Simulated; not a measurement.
# V_O (+2) in a 54-atom cell of CaO (Fm-3m), part 2 of 2

Wanted: the geometry of V_O at charge +2 in CaO (Fm-3m), and the states that it brings. We take a cell of 54 host atoms with 1 O taken out.

Plane-wave PAW DFT, r2SCAN; relaxation and single points of a defect supercell at fixed charge in a uniform background.

So far: The starting structure; Relaxing the atoms, r2SCAN.

## 3. Levels and charges at this geometry

Level of this step: plane-wave PAW DFT, r2SCAN; single point of a charged defect supercell on the structure relaxed with r2SCAN; PAW set soft_1.

Defect states can disperse in a cell of this size, so the energy is taken again at a 2×2×2 shifted mesh, on the relaxed structure. This run also reports how far each state near the gap is spread.

The sampling is now a 2×2×2 shifted mesh.

The input, qp2.point/input.yaml:

```yaml
crystal:
  checkpoint: "../qp2.relax.run"
  host: checkpoint
total_charge: 2
basis:
  ecutwfc: 500
  xc_grid: 2
hamiltonian:
  xc: r2scan
  pseudopotentials: { kind: paw, paw: { folder: soft_1 } }
kpoints:
  mp_grid: { grid: [2, 2, 2], shift: [0.5, 0.5, 0.5] }
scf:
  occupations: { method: fermi_dirac, width: 0.01 }
  max_iter: 80
output:
  forces: true
  eigenvalues: true
  charged_corrections:
    epsilon: 3.85
    static_epsilon: 16.67
    defect_position: [0.5, 0.5, 0.5]
  eigenstates: { localisation: true }
  populations: true
  band_densities: [{ bands: [v1, v1] }, { bands: [c1, c1] }]
  write_density: true
  write_potential: true
  volumetric_format: npy
checkpoint:
  read: "../qp2.relax.run"
  write: "../qp2.point.run"
  compress: false
  write_wavefunctions: false
  write_every: 100000
```

Started as:

```sh
> dft run input.yaml --threads 4 --pin off --max-ram 15073MiB --backend cpu --events-out ev --progress --plain --runs-dir out
```

Numbers of over 12 decimals in the logs are rounded to 6 here.

The program printed:

```text
[...]
crystal.checkpoint: the structure is that of <dir>, a `relax` run, at its step 4: its result, under r2scan at a charge of 2 e; 53 atoms read, 0 with a starting moment; crystal.structure_sha256 for this input is
[...]
Crystal: 53 atoms, lattice volume = 679.343 Å³
Basis set: ecut = 500 eV, 17153 PW (Γ), exchange–correlation on 144×144×144 points (8 copies of the dense FFT grid, shifted against one another)
Bands: 265, of which v1, the nominal top of the filled ones, is band 212 counted from 1 (211 counted from 0)
Symmetry: 1 space group operations
[...]
k-points: 4 of 8 (time reversal used)
[...]
Stability of the state it starts from, as read at its close in the unpolarized treatment: not read negative (Ritz values of 1 − χ₀K, real part plus size of imaginary part, from 1.1 to 2.1, by its mixing steps under no symmetry)
[...]
SCF iter   6: F=-64086.834613 eV  HF=-64086.834613 eV  |F-HF|=2.36e-8  |Δ(HF+E_count)|=   9.67e-8  Δρ=2.96e-6  dr2=5.62e-8  dr2_τ=7.70e-9  ethr=2.36e-11  ⟨swp⟩=21.5  Hψ=8377  notcnv=0
SCF 1 converged in 6 iterations: F = -64086.834613 eV  dr2 = 5.62e-8
[...]
SCF converged after 6 iterations
Free energy (F): -64086.834613 eV
[...]
Internal energy: -64086.834613 eV  (E = F + TS)
E sigma→0 (E₀):  -64086.834613 eV
Fermi energy:    9.613973 eV
[...]
--- Forces (eV/Å), atoms counted from 1 ---
  atom   1  Ca    -0.00069354    -0.00030263     0.00114367
  atom   2  O      0.00268840     0.00196448     0.00194089
  [... 7 atoms left out ...]
  atom  10  O      0.00066262    -0.00870252    -0.00897942
  [... 1 atom left out ...]
  atom  12  O      0.00866740     0.00005483    -0.00763635
  [... 3 atoms left out ...]
  atom  16  O      0.00782273    -0.00687380    -0.00062470
  [... 11 atoms left out ...]
  atom  28  Ca    -0.00594914    -0.00363331     0.03363211
  atom  29  O      0.00862539     0.00671682    -0.00039515
  [... 2 atoms left out ...]
  atom  32  Ca    -0.00593053     0.03282662    -0.00408384
  [... 1 atom left out ...]
  atom  34  Ca    -0.03312583     0.00233130     0.00371694
  [... 9 atoms left out ...]
  atom  44  Ca     0.03250699    -0.00419534    -0.00377746
  [... 1 atom left out ...]
  atom  46  Ca     0.00082049    -0.03277343     0.00300980
  [... 3 atoms left out ...]
  atom  50  Ca     0.00248638     0.00292124    -0.03270356
  [... 3 atoms left out ...]
  max |Σ_I F_I| component: 1.61e-2 eV/Å
--- Charged-cell corrections in eV (Makov–Payne, q = +2.000 e, ε = 3.850 of the electrons, 16.670 with the ions) ---
[...]
E_corr1          = +2.457711  (monopole, q²α_M/2εL)
  F Makov-Payne    = n/a  (the rows are of the electrons' constant alone; dft place-levels tells what screens the charge)
[...]
--- Band table (eV) ---
[...]
[... further k-points left out ...]
--- Löwdin populations: 53 sites ---
  site symbol       q [e]
     0     Ca      8.3116
     1      O      7.3687
  [... 7 atoms left out ...]
     9      O      7.3646
  [... 1 atom left out ...]
    11      O      7.3647
  [... 3 atoms left out ...]
    15      O      7.3647
  [... 11 atoms left out ...]
    27     Ca      8.3175
    28      O      7.3646
  [... 2 atoms left out ...]
    31     Ca      8.3175
  [... 1 atom left out ...]
    33     Ca      8.3175
  [... 9 atoms left out ...]
    43     Ca      8.3175
  [... 1 atom left out ...]
    45     Ca      8.3175
  [... 3 atoms left out ...]
    49     Ca      8.3175
  [... 3 atoms left out ...]
  spilling = 0.018629 (of n_electrons = 424.000000)
--- Band densities, each state counted as filled ---
  window                                       electrons  max residual (eV)  cut levels
  bands: [v1, v1]                               2.000000             3.5e-9           1
  bands: [c1, c1]                               2.000000             3.1e-5           0
```

Wall time 75 s (4 threads of Arm Neoverse V2, shared host); peak memory 4.2 GiB; 4.8 min of CPU time.

Under r2SCAN at a 2×2×2 shifted mesh the largest force component on this structure is 0.03 eV/Å.

From eigenstates.tsv, first k-point; energies on the run's zero. The participation number counts the atoms that a state is spread over, of 53; bands count from 0.

| spin | band | energy (eV) | occupation | participation | largest share on | share |
| --- | --- | --- | --- | --- | --- | --- |
| both | 206 | 8.130 | 2.00 | 18.3 | O2 | 0.10 |
| both | 207 | 8.130 | 2.00 | 18.3 | O2 | 0.10 |
| both | 208 | 8.147 | 2.00 | 19.1 | O20 | 0.08 |
| both | 209 | 8.222 | 2.00 | 21.7 | O53 | 0.07 |
| both | 210 | 8.356 | 2.00 | 21.9 | O47 | 0.07 |
| both | 211 | 8.356 | 2.00 | 21.9 | O4 | 0.07 |
| both | 212 | 10.865 | 0.00 | 9.2 | Ca28 | 0.13 |
| both | 213 | 13.141 | 0.00 | 45.3 | Ca42 | 0.03 |
| both | 214 | 13.141 | 0.00 | 45.3 | Ca38 | 0.03 |
| both | 215 | 13.150 | 0.00 | 42.3 | Ca1 | 0.04 |
| both | 216 | 13.638 | 0.00 | 44.2 | Ca42 | 0.03 |

Under r2SCAN at the first k-point of a 2×2×2 shifted mesh, the highest filled state is spread over 22 of 53 atoms, and the lowest empty one, 2.51 eV above it, is spread over 9 of 53 atoms.

Valence electrons by atom (Löwdin), nearest atoms first, with the excess over far atoms of the same element, which can also hold differences between inequivalent host sites (the log counts sites from 0):

| atom | distance from the centre (Å) | electrons | excess |
| --- | --- | --- | --- |
| Ca34 | 2.47 | 8.317 | -0.002 |
| Ca28 | 2.47 | 8.317 | -0.002 |
| Ca32 | 2.48 | 8.317 | -0.002 |
| Ca46 | 2.48 | 8.317 | -0.002 |
| Ca50 | 2.48 | 8.317 | -0.002 |
| Ca44 | 2.48 | 8.317 | -0.002 |
| O12 | 3.23 | 7.365 | 0.000 |
| O16 | 3.23 | 7.365 | 0.000 |

Smooth density of the highest filled band in the ac plane at fractional y = 0.500, through the centre, with atoms of O within 0.45 Å of it.

Ten steps, logarithmic in the rise over the least value, from '0' (0.00 Å⁻³) to '9' (0.12 Å⁻³), each cell a mean:
```
0000000000111000000123210000
0122210000234300000245531000
0134542000246730000247873100
0025774200136874200025897420
0013676310012488520002489742
1001344310000046531000147752
1000112210000013321000013432
0000000000000001110000001111
0122100000000000000112100000
0234410000000000000134420000
0247740000000000000136751000
0025873100000000000024784100
0000487420000000000000278520
0000256521000000000000146531
0000023320000000000000013321
0010001100000000000000001110
1232100000122100000011100000
1355420000235410000123321000
1368841000147741000024653100
0247985210025886310014786310
0013798520001278631002466420
0000367531000035531000134320
0000134431000012221000011110
0000001210000000000011000000
```
Columns run along a (9.9 Å), rows up along c (9.9 Å). Atoms in or near the plane, at fractional coordinates: O at (0.17, 0.17), O at (0.17, 0.50), O at (0.17, 0.83), O at (0.50, 0.17), O at (0.50, 0.83), O at (0.83, 0.17), O at (0.83, 0.50), O at (0.83, 0.83).

Smooth density of the lowest empty band in the ac plane at fractional y = 0.500, through the centre, with atoms of O within 0.45 Å of it.

Values in Å⁻³, 13 rows by 16 columns, each cell a mean:
```
0.00 0.00 0.00 0.00 0.00 0.00 0.00 0.00 0.00 0.00 0.00 0.00 0.00 0.00 0.00 0.00
0.00 0.00 0.01 0.00 0.00 0.00 0.00 0.01 0.01 0.00 0.00 0.00 0.00 0.00 0.00 0.00
0.00 0.00 0.01 0.02 0.00 0.00 0.00 0.01 0.02 0.00 0.00 0.00 0.00 0.00 0.00 0.00
0.00 0.00 0.00 0.00 0.00 0.01 0.01 0.01 0.00 0.00 0.00 0.00 0.00 0.00 0.00 0.00
0.00 0.00 0.00 0.00 0.01 0.03 0.06 0.06 0.04 0.01 0.00 0.00 0.00 0.00 0.00 0.00
0.00 0.00 0.00 0.00 0.01 0.04 0.10 0.13 0.12 0.06 0.02 0.00 0.00 0.00 0.00 0.00
0.00 0.00 0.01 0.02 0.00 0.02 0.08 0.14 0.16 0.12 0.05 0.01 0.01 0.02 0.01 0.00
0.00 0.00 0.00 0.00 0.00 0.00 0.03 0.08 0.12 0.11 0.06 0.02 0.00 0.00 0.00 0.00
0.00 0.00 0.00 0.00 0.00 0.00 0.00 0.02 0.04 0.05 0.03 0.01 0.00 0.00 0.00 0.00
0.00 0.00 0.00 0.00 0.00 0.00 0.00 0.00 0.00 0.01 0.01 0.00 0.00 0.00 0.00 0.00
0.00 0.00 0.00 0.00 0.00 0.00 0.00 0.01 0.02 0.00 0.00 0.00 0.01 0.01 0.00 0.00
0.00 0.00 0.00 0.00 0.00 0.00 0.00 0.00 0.01 0.00 0.00 0.00 0.00 0.00 0.01 0.00
0.00 0.00 0.00 0.00 0.00 0.00 0.00 0.00 0.00 0.00 0.00 0.00 0.00 0.00 0.00 0.00
```
Columns run along a (9.9 Å), rows up along c (9.9 Å). Atoms in or near the plane, at fractional coordinates: O at (0.17, 0.17), O at (0.17, 0.50), O at (0.17, 0.83), O at (0.50, 0.17), O at (0.50, 0.83), O at (0.83, 0.17), O at (0.83, 0.50), O at (0.83, 0.83).

Valence density in the ac plane at fractional y = 0.500, through the centre, with atoms of O within 0.45 Å of it. It is the smooth field of the valence electrons, not physical close to the nuclei.

Ten steps, logarithmic in the rise over the least value, from '0' (0.0 e/Å³) to '9' (7.6 e/Å³), each cell a mean:
```
1122211111122211111122221111
1234432111234432111234543111
1357764211246775211246886321
1257997421247997521136898631
1136898531135898631124799742
1123577531113577532112467642
1111234421111234431111133332
1111112211000112211111111211
1222211110000000111122211111
1245532100000000001234542111
1357875210000000001246875311
1247997421000000000146998531
1135898631000000000124799642
1113566531100000000012466642
1111233321110000000011233332
1111111211111100000111111211
1222211111223221001123221111
1345532111245543111235543111
1357874211247885311246886321
1258997421247998521136998631
1136898531125798631124798642
1123566531112466532112456542
1111234321111123321111123321
1111111211111111111111111111
```
Columns run along a (9.9 Å), rows up along c (9.9 Å). Atoms in or near the plane, at fractional coordinates: O at (0.17, 0.17), O at (0.17, 0.50), O at (0.17, 0.83), O at (0.50, 0.17), O at (0.50, 0.83), O at (0.83, 0.17), O at (0.83, 0.50), O at (0.83, 0.83).

From the caveats of place-levels on the r2SCAN run of this state at a 2×2×2 shifted mesh, each cut to its opening words:

- charge +2: it parts from the run that its charge is read beside by 2 carriers, of which the mean alone is read, by its potential at epsilon 3.85, taken for that of held [...]
- charge +2: its alignment with the host at atomic sites is doubtful: the cell is too small to show whether the defect's potential has decayed: take a larger one

## 4. What came out

```
charge                                                                 : +2
total moment                                                           : none, the run has no spin polarisation
energy gained in the first finished relaxation of this state as set up : 2.31 eV, from the randomly displaced start
largest displacement from the ideal sites                              : 0.15 Å
atoms nearest to the centre                                            : Ca 2.47, Ca 2.47, Ca 2.48, Ca 2.48, Ca 2.48, Ca 2.48 Å
correction by place-levels, image charge and alignment (r2SCAN)        : 0.43 eV
highest filled state at the first k-point                              : spread over 22 of 53 atoms
lowest empty state at the first k-point                                : 2.51 eV above it, spread over 9 of 53 atoms
```

In words: At charge +2 the cell relaxes by 2.31 eV from its start (a figure that depends in part on that start) in its first finished relaxation; after the last one (r2SCAN) atoms stand up to 0.15 Å from the ideal sites; at the first k-point the highest filled state is spread over 22 of 53 atoms and the lowest empty one lies 2.51 eV above it. place-levels (r2SCAN) holds charge +2 at 0 μB, and puts (+2/+1) at 1.47 eV above the valence top, with a gap of 4.15 eV. The energy fell by 2.311 eV from the randomly displaced start; against the sites as typed, Ca34 ends farthest off, by 0.15 Å, once the mean shift is taken out. Against a neutral run at the same places, place-levels reads the difference in charge as narrow (0.92 Å where it is widest against the cell, wide from 1.40 Å); the carrier so read can be that of either run. What this leaves open: r2SCAN makes the gap too small and tends to spread out bound carriers.

[Logs are printed without paths, hosts, clocks, repeated set-up lines and the standing remarks that a program may print on its own settings, such as how far it seeks lower states.]

[Hosts, paths, dates, database ids (printed as entryN), source tags and the programs' standing remarks are cut or masked in the printed files.]

[A defect's name tells the site on which it was built; relaxed atoms can leave that site.]

[For some hosts the program warned that the k-mesh of the response run may be too coarse for force constants and the static dielectric constant; such warnings are not shown here.]
